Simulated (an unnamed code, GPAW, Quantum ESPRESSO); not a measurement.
# PbO2: valence-band photoemission

What would valence photoemission of PbO2 look like, and what sets its shape?

Method: DFT, PBE, plane-wave PAW, default files, scalar-relativistic, in the first sound run; inputs show where later runs differ, in the unnamed code, Quantum ESPRESSO 7.5 and GPAW 26.7.0.

This is a report of a sequence of runs, with most program output left out.

## 1. Starting point

Symmetry: P4_2/mnm, No. 136, tetragonal system. Conventional cell: a = 4.958 Å, b = 4.958 Å, c = 3.388 Å, α = 90.00°, β = 90.00°, γ = 90.00°. Nearest to Pb lie 6 O at 2.15 to 2.17 Å. Nearest to O lie 3 Pb at 2.15 to 2.17 Å. Farther neighbours and most contacts between anions are not listed.

## 2. The base run

First the ground state, then the DOS by atom and shell, which the cross sections turn into spectra. The DOS is taken on a denser mesh than the density.

Contents of input.yaml:

```yaml
crystal:
  lattice:
    - [4.9577, 0.0, 0.0]
    - [0.0, 4.9577, 0.0]
    - [0.0, 0.0, 3.3879]
  atoms:
    - { symbol: Pb, position: [0.5, 0.5, 0.5] }
    - { symbol: Pb, position: [0.0, 0.0, 0.0] }
    - { symbol: O, position: [0.8072, 0.1928, 0.5] }
    - { symbol: O, position: [0.6928, 0.6928, 0.0] }
    - { symbol: O, position: [0.1928, 0.8072, 0.5] }
    - { symbol: O, position: [0.3072, 0.3072, 0.0] }
kpoints:
  mp_grid: { grid: [6, 6, 8] }
  band_path:
    path:
      - [[0.0, 0.0, 0.0], [0.0, 0.5, 0.0], [0.5, 0.5, 0.0], [0.0, 0.0, 0.0], [0.0, 0.0, 0.5], [0.0, 0.5, 0.5], [0.5, 0.5, 0.5], [0.0, 0.0, 0.5]]
      - [[0.0, 0.5, 0.0], [0.0, 0.5, 0.5]]
      - [[0.5, 0.5, 0.0], [0.5, 0.5, 0.5]]
    npoints: 10
scf:
  occupations: { method: fermi_dirac, width: 0.02 }
  n_extra_bands: 16
hamiltonian:
  xc: pbe
  pseudopotentials: { kind: paw }
output:
  forces: true
  stress: true
  dos:
    projected: true
    de: 0.05
    e_range: [-30, 12]
    nscf_kmesh: { grid: [10, 10, 12] }
  fatbands: true
```

Run with:

```bash
dft run input.yaml --threads 4 --pin off --max-ram 12288MiB --backend cpu --events-out ev --progress --plain --runs-dir out
```

Elapsed: 16 s, on 4 threads of Intel Xeon Platinum 8488C (Sapphire Rapids), shared host; peak memory 0.65 GiB.

Numbers from this step:

```
free energy                                    : -26077.3152 eV
energy at zero smearing                        : -26077.3152 eV
Fermi energy                                   : 8.242 eV
symmetry operations                            : 16
pressure                                       : 8.930 GPa
zero of energy                                 : valence-band maximum
share of occupied states in no projected shell : 0.005 of the occupied states in the window
valence top on path                            : 0.0369 eV
```

Electronic bands along the path, in eV, zero at the top of the filled bands on the mesh; # counts the bands kept:

```
    point     #9    #10    #11    #12   #13   #14
        Γ  -0.58  -0.55  -0.55  -0.54  0.10  4.48
  halfway  -0.58  -0.56  -0.51  -0.12  0.75  3.98
        X  -0.59  -0.59  -0.35  -0.35  2.62  2.62
  halfway  -0.60  -0.60  -0.44  -0.44  2.84  2.84
        M  -0.60  -0.60  -0.47  -0.47  3.04  3.04
  halfway  -0.59  -0.57  -0.54  -0.24  1.57  3.70
        Γ  -0.58  -0.55  -0.55  -0.54  0.10  4.48
  halfway  -1.72  -0.54  -0.54  -0.28  1.90  4.72
        Z  -1.12  -1.12  -0.77  -0.77  3.96  3.96
  halfway  -0.95  -0.95  -0.66  -0.66  4.10  4.10
        R  -0.78  -0.78  -0.14  -0.14  4.28  4.28
  halfway  -0.65  -0.65  -0.54  -0.54  3.57  3.57
        A  -0.66  -0.66  -0.51  -0.51  3.02  3.02
  halfway  -0.86  -0.82  -0.64  -0.32  3.66  4.10
        Z  -1.12  -1.12  -0.77  -0.77  3.96  3.96
jump to X  -0.59  -0.59  -0.35  -0.35  2.62  2.62
  halfway  -0.62  -0.62  -0.54  -0.54  3.52  3.52
        R  -0.78  -0.78  -0.14  -0.14  4.28  4.28
jump to M  -0.60  -0.60  -0.47  -0.47  3.04  3.04
  halfway  -0.49  -0.49  -0.49  -0.49  3.16  3.16
        A  -0.66  -0.66  -0.51  -0.51  3.02  3.02
```

Of the projections kept (Pb s, Pb p, O s, O p, not projected), the largest for each band there; the rest of the weight can lie on other orbitals:

```
point        #9       #10       #11       #12       #13       #14
    Γ  O p 0.98  O p 0.95  O p 0.95  O p 0.74  O p 1.00  O p 0.48
    X  O p 0.95  O p 0.95  O p 0.97  O p 0.97  O p 0.48  O p 0.48
    M  O p 0.95  O p 0.95  O p 0.98  O p 0.98  O p 0.50  O p 0.50
    Γ  O p 0.98  O p 0.95  O p 0.95  O p 0.74  O p 1.00  O p 0.48
    Z  O p 0.98  O p 0.98  O p 0.97  O p 0.97  O p 0.53  O p 0.53
    R  O p 0.99  O p 0.99  O p 0.96  O p 0.96  O p 0.55  O p 0.55
```

The DOS has structure finer than the step of the table below, so its rows give means over 2 eV, whole bins alone (the curve runs from -19.8 to 12.0 eV). Peaks (eV: height): total -17.9: 11.2, -17.3: 8.21, -14.9: 50.5, -0.6: 16.6; O 2p -3.1: 4.25, -0.6: 15.9; Pb 6s -17.9: 0.544, -7.6: 1.11, 3.2: 1.07, 4.3: 0.830; Pb 6p 6.9: 1.25, 8.0: 2.24, 10.0: 2.90, 11.1: 2.61; O 2s -17.9: 6.68, -17.3: 5.17, -13.1: 1.68.

The DOS by E, zero at the top of the filled bands on the mesh; means over each step; values in states/eV/cell:

```
E (eV)  total     O 2p    Pb 6s    Pb 6p    O 2s    Pb 5d
   -18   3.64   0.0179    0.146    0.331    2.25    0.884
   -16   4.53   0.0969  0.00931   0.0756   0.299     4.05
   -14   5.69   0.0883   0.0405   0.0840   0.679     4.79
   -12  0.141  0.00320  0.00480  0.00133  0.0481   0.0830
   -10      0        0        0        0       0        0
    -8  0.949    0.435    0.438   0.0164  0.0427   0.0124
    -6  0.936    0.436    0.372   0.0206  0.0856   0.0157
    -4   2.35     1.77   0.0568    0.425  0.0455   0.0235
    -2   3.69     3.14   0.0310    0.331  0.0810   0.0641
     0   4.13     3.96   0.0211   0.0258  0.0132   0.0686
     2  0.487    0.243    0.172   0.0220  0.0412  0.00254
     4   1.46    0.719    0.593   0.0575  0.0568  0.00499
     6  0.447   0.0400  0.00892    0.329  0.0478   2.8e-4
     8   1.81    0.240   0.0439     1.24   0.178  0.00206
    10   2.36    0.345   0.0342     1.67  0.0691  0.00118
```

Sums over each group's atoms; a table of it gives point samples, which can step over narrow peaks. DOS of the group against E, zero at the top of the filled bands on the mesh; values in states/eV:

```
E (eV)  O3: O 2p  Pb1: Pb 6s  Pb1: Pb 6p  O3: O 2s  Pb1: Pb 5d
   -18    0.0374       0.489       0.455      5.48        2.70
   -16         0           0           0         0           0
   -14    0.0556      0.0331      0.0603     0.455        1.16
   -12         0           0           0         0           0
   -10         0           0           0         0           0
    -8     0.318       0.341     0.00268    0.0261      0.0111
    -6     0.421       0.346      0.0204    0.0932      0.0169
    -4      1.66      0.0542       0.443    0.0424      0.0256
    -2      3.03      0.0277       0.334    0.0929      0.0618
     0     0.606      0.0131     0.00354   0.00520     0.00452
     2     0.197       0.135      0.0188    0.0376     0.00183
     4     0.803       0.663      0.0553    0.0495     0.00438
     6    5.0e-4      1.4e-4      0.0212   0.00365           0
     8     0.415      0.0857        1.98     0.310     0.00360
    10     0.576      0.0327        2.66    0.0763     0.00132
```

Simulated valence spectra by photon energy, shown to 13 eV, since a deeper line would dwarf them at some energies; the 100 % can be that line's tail at the edge; this run's widths, added to any smearing of the DOS itself: Gaussian 0.35 eV, Lorentzian 0.1 eV plus 0.08 an eV of depth. Intensity against binding energy, zero at the top of the filled bands on the mesh; values in % of the maximum within 13 eV:

```
binding energy (eV)  21.2 eV  100 eV  1486.7 eV  5414.7 eV
               -1.0     1.24    1.47       1.37       1.36
               -0.5     2.54    2.77       1.70       1.64
                0.0     18.0    18.1       4.45       3.60
                0.5     95.6    95.6       19.2       14.1
                1.0     60.0    60.0       14.1       11.4
                1.5     33.3    33.3       11.0       10.2
                2.0     29.0    28.5       10.6       10.5
                2.5     28.5    27.4       11.0       11.6
                3.0     31.6    29.5       11.5       13.0
                3.5     27.2    25.1       10.4       12.3
                4.0     17.6    16.4       8.29       9.98
                4.5     9.26    9.06       6.36       7.69
                5.0     4.55    5.15       6.09       7.47
                5.5     4.38    5.38       7.78       9.85
                6.0     5.16    6.40       9.77       12.8
                6.5     6.22    7.54       11.8       16.1
                7.0     7.49    8.80       13.9       19.8
                7.5     7.17    8.37       13.8       19.9
                8.0     4.13    5.40       10.6       14.2
                8.5     1.66    3.13       8.39       9.77
                9.0    0.825    2.55       8.49       9.15
                9.5    0.521    2.58       9.63       10.1
               10.0    0.372    2.89       11.5       11.8
               10.5    0.285    3.44       14.2       14.5
               11.0    0.228    4.34       18.3       18.6
               11.5        -    5.82       24.9       25.2
               12.0        -    8.53       36.7       37.0
               12.5        -    14.2       60.8       61.0
```

Maxima picked by a test of local sharpness, so broad peaks and shoulders can be missing; peaks within 0.45 eV of a curve's cut are left out. Valence peaks, by row:

```
photon energy (eV)  binding energy (eV)  height (% of the maximum within 13 eV)  main shell  its share (%)
              21.2                7.207                                   7.681        O 2p          87.55
              21.2                3.107                                   32.36        O 2p          89.04
              21.2               0.5574                                     100        O 2p          99.58
               100                17.46                                   31.88        O 2s          55.65
               100                15.01                                   91.08       Pb 5d          93.71
               100                7.157                                   8.955        O 2p          73.43
               100                3.107                                   30.03        O 2p          93.71
               100               0.5574                                     100        O 2p          97.27
              1487                17.36                                   105.7       Pb 5d          66.33
              1487                15.01                                   438.4       Pb 5d          97.89
              1487                7.257                                    14.3       Pb 6s          44.24
              1487                3.107                                   11.57       Pb 5d          36.73
              1487               0.6074                                   20.36       Pb 5d          60.21
              5415                15.01                                   455.9       Pb 5d          98.75
              5415                7.257                                   20.63       Pb 6s          66.07
              5415                3.157                                   13.34       Pb 6p          51.02
              5415               0.6074                                    15.1       Pb 5d          85.18
```

The intensity has structure finer than the step of the table below, so its rows give means over 1 eV, whole bins alone (the curve runs from -19.8 to 1.47 eV). Peaks (eV: height): O K -0.6: 99.5; O K, E along x -0.5: 117; O K, E along y -0.5: 117; O K, E along z -3.1: 46.7, -0.6: 65.8.

Shapes are the site's partial DOS without matrix elements, which overweights lines from ligand s bands. Intensity against emission energy less the core level's binding energy, zero at the top of the filled bands on the mesh; means over each step; values in % of the unpolarised maximum:

```
emission energy less the core level's binding energy (eV)    O K  O K, E along x  O K, E along y  O K, E along z
                                                      -19  0.150           0.148           0.148           0.155
                                                      -18  0.270           0.266           0.266           0.277
                                                      -17  0.388           0.376           0.376           0.411
                                                      -16  0.766           0.742           0.742           0.814
                                                      -15   1.39            1.35            1.35            1.46
                                                      -14  0.989           0.955           0.955            1.06
                                                      -13  0.640           0.577           0.577           0.764
                                                      -12  0.373           0.341           0.341           0.437
                                                      -11  0.356           0.330           0.330           0.407
                                                      -10  0.497           0.461           0.461           0.568
                                                       -9   1.09            1.02            1.02            1.22
                                                       -8   4.42            4.04            4.04            5.17
                                                       -7   7.30            6.39            6.39            9.11
                                                       -6   5.52            5.32            5.32            5.93
                                                       -5   5.98            6.01            6.01            5.93
                                                       -4   18.3            15.4            15.4            24.1
                                                       -3   31.1            24.1            24.1            45.1
                                                       -2   32.9            31.2            31.2            36.4
                                                       -1   70.9            81.4            81.4            49.9
                                                        0   37.6            46.0            46.0            20.7
```

Sums over each group's atoms; left-over states aren't shared out by site. Site centres, by row:

```
group  element  shell  occupied states  centre of occupied part (eV)  centre up to the window's top (eV)
  Pb1       Pb     6s            2.211                         -8.41                              -2.951
  Pb1       Pb     6p            2.621                        -8.226                               5.112
  Pb1       Pb     5d            19.97                        -14.85                              -14.82
   O3        O     2s            7.082                        -15.77                              -13.42
   O3        O     2p            19.82                        -2.381                              -1.086
```

Shapes are the site's partial DOS without matrix elements, which overweights lines from ligand s bands. Emission peaks, by row:

```
          line  energy (eV)  height (%)
           O K       -7.157       7.684
           O K       -3.057       32.39
           O K      -0.6074         100
O K, E along x       -3.057       25.25
O K, E along x      -0.5574       117.5
O K, E along y       -3.057       25.25
O K, E along y      -0.5574       117.5
O K, E along z       -7.157       9.783
O K, E along z       -3.107       46.71
O K, E along z      -0.6574        66.2
```

The spectra weight each projected shell by its atomic cross section (Dirac–Hartree–Slater) and angular factor, for linear light with the analyser at 10° from the polarisation. Broadening, on top of any smearing of the DOS itself: a Gaussian of 0.35 eV and a Lorentzian of 0.1 eV plus 0.08 times the binding energy (full widths), Fermi edge at 300 K. Curves are cut 10 eV under the photon energy, above any shell that the free atom's threshold puts out of reach, or at the lower edge of the window: 11.2 eV at 21.2 eV, 19.9 eV at 100 eV, 19.9 eV at 1486.7 eV and 19.9 eV at 5414.7 eV. Dipole terms alone, which is rough above 3 keV; no background, satellites or final-state effects.

Share of each shell in the spectrum's area (%), by photon energy:

```
shell  21.2 eV  100 eV  1486.7 eV  5414.7 eV
Pb 6s      1.1     0.2        1.6        3.4
Pb 6p      4.6     0.1        1.0        2.0
Pb 5d      0.0    47.1       86.3       89.6
 O 2s      0.0    14.6       10.2        4.9
 O 2p     94.3    37.9        1.0        0.1
```

Cross sections used, in Mb an electron:

```
shell  21.2 eV  100 eV  1486.7 eV  5414.7 eV
Pb 6s     0.31   0.014     4.9e-4     5.5e-5
Pb 6p     0.99   0.014     2.8e-4     3.0e-5
Pb 5d        -    0.35     0.0037     2.0e-4
 O 2s        -    0.26     9.4e-4     2.4e-5
 O 2p      2.7    0.29     6.3e-5     4.6e-7
```

At this lattice the functional leaves a pressure of 8.9 GPa, which widens the bands against the functional's own equilibrium.

(Part 1 of 3 ends here.)

[Logs are printed without paths, hosts, clocks, repeated set-up lines and the standing remarks that a program may print on its own settings, such as how far it seeks lower states.]

[Hosts, paths, dates, database ids (printed as entryN), source tags and the programs' standing remarks are cut or masked in the printed files.]

[Maps of the electrostatic potential energy from the unnamed code leave out the sawtooth potential of an applied field or a dipole correction, so their vacuum need not be flat; work functions include it.]

[Peak lists hold at most the 14 tallest peaks of each spectrum; further lines can be left out.]
